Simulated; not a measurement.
**V_H in AlH3 (Fd-3m): charge-transition levels and formation energies**

Aim: at which Fermi levels does V_H in AlH3 (Fd-3m) change its charge? The model is a cell of 64 host atoms with 1 H taken out.

Program: an electronic-structure code. Level of theory: place-levels on PBEsol runs: charge-transition levels and formation energies with image-charge correction and potential alignment at the atomic sites. Results are calculated unless marked as measured.

This is a report of a sequence of runs, with most program output left out.

### Step 1. Starting point

The cell holds 63 atoms: 16 Al and 47 H. Cell: a = 9.021 Å, b = 9.021 Å, c = 9.021 Å, α = 90.0°, β = 90.0°, γ = 90.0°. It derives from AlH3 (space group Fd-3m). Nearest the centre at fractional (0.500, 0.697, 0.500): Al6 at 1.72 Å, Al16 at 1.72 Å, H63 at 2.36 Å, H47 at 2.36 Å, H41 at 2.36 Å, H57 at 2.36 Å, H20 at 2.51 Å, H33 at 2.51 Å.

The host's dielectric constants go in as inputs: 3.61 for the electrons alone, 7.73 with the ions, from a response run on this crystal (DFPT, PBEsol) at that run's own cell.

The cell's shortest repeat is 9.0 Å.

### Step 2. What was run first

A transition level is the Fermi level at which two charge states cost the same, so each charge needs its own total energy, at its own relaxed structure.

Random displacements of about 0.05 Å break the site symmetry at the start, so that the relaxation can reach a distorted minimum if there is one. Forces are taken at one point at (¼, ¼, ¼). The cell holds 1 electron more than the neutral one, with a uniform background that keeps it neutral on the whole.

The sampling was tested on the host first: at the k-points planned (1x1x1 shifted 0.25 0.25 0.25) its energy lies 0.000 eV an atom from the dense-mesh value, under the bound of 0.02 eV set for this test; that bounds the host's error, not the defect's.

One of the inputs; charge, spin and start change from state to state.

File qm1.relax/input.yaml:

```yaml
crystal:
  lattice:
    - [9.02102757, 0.0, 0.0]
    - [0.0, 9.02102757, 0.0]
    - [0.0, 0.0, 9.02102757]
  atoms:
    - { symbol: Al, position: [0.125, 0.375, 0.875] }
    - { symbol: Al, position: [0.125, 0.875, 0.375] }
    - { symbol: Al, position: [0.625, 0.375, 0.375] }
[... 2 atom lines left out ...]
    - { symbol: Al, position: [0.375, 0.625, 0.375] }
[... 2 atom lines left out ...]
    - { symbol: Al, position: [0.375, 0.375, 0.625] }
[... 6 atom lines left out ...]
    - { symbol: Al, position: [0.625, 0.625, 0.625] }
[... 2 atom lines left out ...]
    - { symbol: H, position: [0.5, 0.0, 0.80329928] }
    - { symbol: H, position: [0.5, 0.5, 0.30329928] }
[... 2 atom lines left out ...]
    - { symbol: H, position: [0.5, 0.0, 0.19670072] }
    - { symbol: H, position: [0.5, 0.5, 0.69670072] }
[... 2 atom lines left out ...]
    - { symbol: H, position: [0.5, 0.30329928, 0.5] }
[... 5 atom lines left out ...]
    - { symbol: H, position: [0.30329928, 0.5, 0.5] }
    - { symbol: H, position: [0.80329928, 0.0, 0.5] }
[... 1 atom line left out ...]
    - { symbol: H, position: [0.19670072, 0.0, 0.5] }
[... 2 atom lines left out ...]
    - { symbol: H, position: [0.69670072, 0.5, 0.5] }
[... 1 atom line left out ...]
    - { symbol: H, position: [0.25, 0.75, 0.44670072] }
[... 5 atom lines left out ...]
    - { symbol: H, position: [0.75, 0.75, 0.55329928] }
[... 3 atom lines left out ...]
    - { symbol: H, position: [0.75, 0.94670072, 0.75] }
[... 1 atom line left out ...]
    - { symbol: H, position: [0.25, 0.55329928, 0.25] }
[... 1 atom line left out ...]
    - { symbol: H, position: [0.75, 0.55329928, 0.75] }
[... 1 atom line left out ...]
    - { symbol: H, position: [0.44670072, 0.75, 0.25] }
[... 5 atom lines left out ...]
    - { symbol: H, position: [0.55329928, 0.75, 0.75] }
  host:
    repeats: [1, 1, 1]
    atoms:
      - { symbol: Al, position: [0.125, 0.375, 0.875] }
      - { symbol: Al, position: [0.125, 0.875, 0.375] }
      # ... 62 more atoms of the perfect host
total_charge: -1
basis:
  ecutwfc: 420
  xc_grid: 2
hamiltonian:
  xc: pbesol
kpoints:
  mp_grid: { grid: [1, 1, 1], shift: [0.25, 0.25, 0.25] }
scf:
  occupations: { method: fixed }
  max_iter: 80
output:
  forces: true
  charged_corrections:
    epsilon: 3.61
    static_epsilon: 7.73
    defect_position: [0.5, 0.696701, 0.5]
relax:
  f_tol: 0.02
  max_steps: 80
  random_displacement: { amplitude: 0.05, seed: 2678 }
checkpoint:
  write: "../qm1.relax.run"
  compress: false
  write_wavefunctions: true
  write_every: 100000
```

Launch:

```console
$ dft run input.yaml --threads 4 --pin off --max-ram 7536MiB --backend cpu --events-out ev --progress --plain --runs-dir out
```

Defect states can disperse in a cell of this size, so the energy is taken again at a 2×2×2 shifted mesh, on the relaxed structure.

The run of this state that the levels use, under PBEsol:

File qm1.point/input.yaml:

```yaml
crystal:
  checkpoint: "../qm1.relax.run"
  host: checkpoint
total_charge: -1
basis:
  ecutwfc: 420
  xc_grid: 2
hamiltonian:
  xc: pbesol
kpoints:
  mp_grid: { grid: [2, 2, 2], shift: [0.5, 0.5, 0.5] }
scf:
  occupations: { method: fermi_dirac, width: 0.01 }
  max_iter: 80
output:
  forces: true
  eigenvalues: true
  charged_corrections:
    epsilon: 3.61
    static_epsilon: 7.73
    defect_position: [0.5, 0.696701, 0.5]
  eigenstates: { localisation: true }
  populations: true
  band_densities: [{ bands: [v1, v1] }, { bands: [c1, c1] }]
  write_density: true
  write_potential: true
  volumetric_format: npy
  elf: true
checkpoint:
  read: "../qm1.relax.run"
  write: "../qm1.point.run"
  compress: false
  write_wavefunctions: false
  write_every: 100000
```

Relaxations under PBEsol at one point at (¼, ¼, ¼); times on 4 threads of Arm Neoverse V1, shared host:

```
charge  moment (μB)  occupations    outcome  steps  largest displacement against the far atoms (Å)  time
    −1            0        fixed  converged      8                                            0.29  20 s
     0            1        fixed  converged      4                                            0.10  24 s
    +1            0        fixed  converged     20                                            0.68  42 s
```

Single points under PBEsol at a 2×2×2 shifted mesh; times on 4 threads of Arm Neoverse V1, shared host:

```csv
charge,moment (μB),occupations,outcome,time
−1,0,fermi-dirac,converged,19 s
0,1,fermi-dirac,converged,48 s
+1,0,fermi-dirac,converged,17 s
```

Distances (Å) from the ideal centre to the nearest atoms after relaxation with PBEsol:

```
charge  moment (μB)       1.       2.       3.       4.      5.      6.
    −1            0  Al 1.45  Al 1.45   H 2.31   H 2.31  H 2.32  H 2.32
     0            1  Al 1.67  Al 1.69   H 2.27   H 2.28  H 2.28  H 2.28
    +1            0   H 1.90   H 1.91  Al 1.98  Al 1.98  H 2.21  H 2.21
```

### Step 3. Levels against the band edges, PBEsol

A charged cell interacts with its images and the background, and its potential has another zero than the host's. place-levels removes the first by a point-charge model, screened by the static dielectric constant since the ions have relaxed around the charge, and the second by comparing potentials at atoms far from the defect.

The host is a run of the defect-free crystal in the same cutoffs, grids and k-points, so that basis and sampling errors cancel in part in the differences. Its band edges come from a run of the primitive cell that searches the zone for them. Chemical potentials are energies per atom of H (H2 molecule), run with the same functional and cutoff.

File levels.point.yaml:

```yaml
host:
  run: host.point.run
  levels_from: { run: edges.point.run }
states: [qm1.point.run, q0_M1.point.run, qp1.point.run]
geometry_from:
  qm1.point.run: qm1.relax.run
  q0_M1.point.run: q0_M1.relax.run
  qp1.point.run: qp1.relax.run
  host.point.run: host.relax.run
chemical_potentials:
  H:
    energy: -15.609288
    dataset: "<sha256 of the dataset>"
epsilon: 3.61
static_epsilon: 7.73
vertical:
  - { from: qm1.point.run, to: qm1.point_neutral.run }
  - { from: qp1.point.run, to: qp1.point_neutral.run }
```

Launch:

```console
$ dft place-levels levels.point.yaml -- --threads 4 --pin off --max-ram 7536MiB
```

The job ended after 0.36 s (4 threads of Arm Neoverse V1, shared host).

Levels between the charges placed, in eV above the valence top:

```
        gap (eV)  (+1/0)  (0/−1)
PBEsol      2.94    1.74    1.71
```

Corrections by state:

| charge | moment (μB) | image terms and alignment (eV) | band filling (eV) | ε used | over the lowest of its charge, as the program ranks them, band filling apart (eV) |
| --- | --- | --- | --- | --- | --- |
| +1 | 0.0 | 0.164 | - | 7.73 | 0.000 |
| 0 | 1.0 | 0.000 | - | - | 0.000 |
| −1 | 0.0 | 0.219 | - | 7.73 | 0.000 |

The charged structures listed were also run neutral, and place-levels reads from each pair, by the potential or the spins, how wide the charge is by which they differ; that can be the carrier of either run.

```csv
charge,rms radius (Å),spread where it is widest against the cell (Å),wide from (Å),reading
+1,3.5,2.20,1.56,wide
−1,2.5,1.48,1.56,narrow
```

The neutral runs of these pairs need not share the spin of the lowest neutral state, and very wide values only mean spread over the cell.

From the program's caveats on the states, each cut to its opening words:

- charge +1: it parts from the run at its places by a charge that spreads by about 2.2 Å along one vector (1.6 Å or more is wide), by its potential at epsilon 3.61, taken [...]
- charge +1: its alignment with the host at atomic sites is doubtful: the mean over the far sites moves by -0.0892 eV from their farther parts to their nearer, more than [...]
- charge 0 (1 μB): its displacements don't fall off away from the defect: farther atoms stand 0.017 Å off the host's places

The host's formation energy from the elements is -0.020 eV per atom; it sets how far the chemical potentials can move.

Limit set by the element alone; other compounds of these elements are not counted. Chemical potentials from the elements' reference states: Al 0.00 eV, H -0.03 eV. Formation energy by charge state (Al-rich; gap 2.94 eV):

| charge | at valence top (eV) | at conduction bottom (eV) | correction included (eV) |
| --- | --- | --- | --- |
| +1 | -0.43 | 2.51 | 0.16 |
| 0 | 1.31 | 1.31 | 0.00 |
| −1 | 3.02 | 0.08 | 0.22 |

Fermi level (eV), lowest formation energy (eV) and a bar from the least value:
```
     0.00      -0.43 
     0.27      -0.16 #####
     0.53       0.10 ##########
     0.80       0.37 ###############
     1.07       0.64 ####################
     1.34       0.90 #########################
     1.60       1.17 ##############################
     1.87       1.15 #############################
     2.14       0.88 ########################
     2.41       0.61 ###################
     2.67       0.34 ##############
     2.94       0.08 #########
```

Limit set by the element alone; other compounds of these elements are not counted. Chemical potentials from the elements' reference states: H 0.00 eV, Al -0.08 eV. Formation energy by charge state (H-rich; gap 2.94 eV):

```
charge  at valence top (eV)  at conduction bottom (eV)  correction included (eV)
    +1                -0.40                       2.54                      0.16
     0                 1.34                       1.34                      0.00
    −1                 3.04                       0.10                      0.22
```

(Fermi level (eV), lowest formation energy (eV)): (0.00, -0.40), (0.27, -0.14), (0.53, 0.13), (0.80, 0.40), (1.07, 0.66), (1.34, 0.93), (1.60, 1.20), (1.87, 1.17), (2.14, 0.91), (2.41, 0.64), (2.67, 0.37), (2.94, 0.10)

### Step 4. Effect of the sampling

The relaxations' own energies give the levels at their sampling, for comparison.

File levels.relax_mesh.yaml:

```yaml
host:
  run: host.relax.run
  levels_from: { run: edges.relax.run }
states: [qm1.relax.run, q0_M1.relax.run, qp1.relax.run]
chemical_potentials:
  H:
    energy: -15.609288
    dataset: "<sha256 of the dataset>"
```

Launch:

```console
$ dft place-levels levels.relax_mesh.yaml -- --threads 4 --pin off --max-ram 7536MiB
```

Elapsed: 0.14 s, on 4 threads.

Levels between neighbouring charges, in eV above the valence top:

|  | gap (eV) | (+1/0) | (0/−1) |
| --- | --- | --- | --- |
| one point at (¼, ¼, ¼) | 2.94 | 1.72 | 1.69 |
| a 2×2×2 shifted mesh | 2.94 | 1.74 | 1.71 |

Going from one point at (¼, ¼, ¼) to a 2×2×2 shifted mesh moves the levels that carry no band-filling term by up to 0.03 eV and formation energies against the elements by up to 0.05 eV.

### Step 5. What a wrong or other choice does

The levels are placed again with one choice changed, to see how much they rest on it.

levels.try0.yaml is levels.point.yaml with these lines changed:

```diff
+defect_position:
+  qm1.point.run: [0.75, 0.9467, 0.75]
+  qp1.point.run: [0.75, 0.9467, 0.75]
```

Launch:

```console
$ dft place-levels levels.try0.yaml -- --threads 4 --pin off --max-ram 7536MiB
```

It took 0.37 s on 4 threads of Arm Neoverse V1, shared host.

The change: the charge placed away from the defect.

Levels in eV above the valence top; the changed ones are not the defect's:

|  | gap (eV) | (+1/0) | (0/−1) |
| --- | --- | --- | --- |
| changed | 2.94 | 1.83 | 1.57 |
| as set up | 2.94 | 1.74 | 1.71 |

The largest shift is 0.13 eV.

### Step 6. Summary of results

| Item | Value |
| --- | --- |
| gap of the host | 2.94 eV (PBEsol) |
| level (plus 1/0) | 1.74 eV above the valence top, not a change between lowest states |
| level (0/minus 1) | 1.71 eV above the valence top, not a change between lowest states |
| level (plus 1/minus 1) | 1.72 eV above the valence top |
| lowest of the charges placed, just above the valence top (0.02 eV) | +1 |
| lowest of the charges placed, just below the conduction bottom (0.02 eV) | −1 |
| lowest formation energy at mid-gap of the charges run, Al-rich | 1.04 eV |
| lowest formation energy at mid-gap of the charges run, H-rich | 1.07 eV |

**Reading.** Of the charges placed (−1, 0 and +1), the lowest changes at 1.72 eV (+1/−1) above the valence top, in a gap of 2.94 eV. (+1/−1) passes over charge 0, which lies 0.02 eV above the two there; a lower structure or spin state of it, if missed, would change that. Charges above +1 and below −1 were not placed, so these runs say nothing of levels that involve them. States placed: +1 at 0 μB; 0 at 1 μB; −1 at 0 μB. Other spin states or structures, where not listed, weren't placed. Going from one point at (¼, ¼, ¼) to a 2×2×2 shifted mesh moves the levels that carry no band-filling term by up to 0.03 eV and formation energies against the elements by up to 0.05 eV. The program doubts the alignment of potentials for at least one state, a sign that the cell is small. Keep in mind: PBEsol makes the gap too small and tends to spread out bound carriers.

[Logs are printed without paths, hosts, clocks, repeated set-up lines and the standing remarks that a program may print on its own settings, such as how far it seeks lower states.]

[Hosts, paths, dates, database ids (printed as entryN), source tags and the programs' standing remarks are cut or masked in the printed files.]

[Where a table of states has a column of steps, it counts the stored structures, which are thinned; the runs took as many ionic steps or more.]

[A defect's name tells the site on which it was built; relaxed atoms can leave that site.]

[For some hosts the program warned that the k-mesh of the response run may be too coarse for force constants and the static dielectric constant; such warnings are not shown here.]
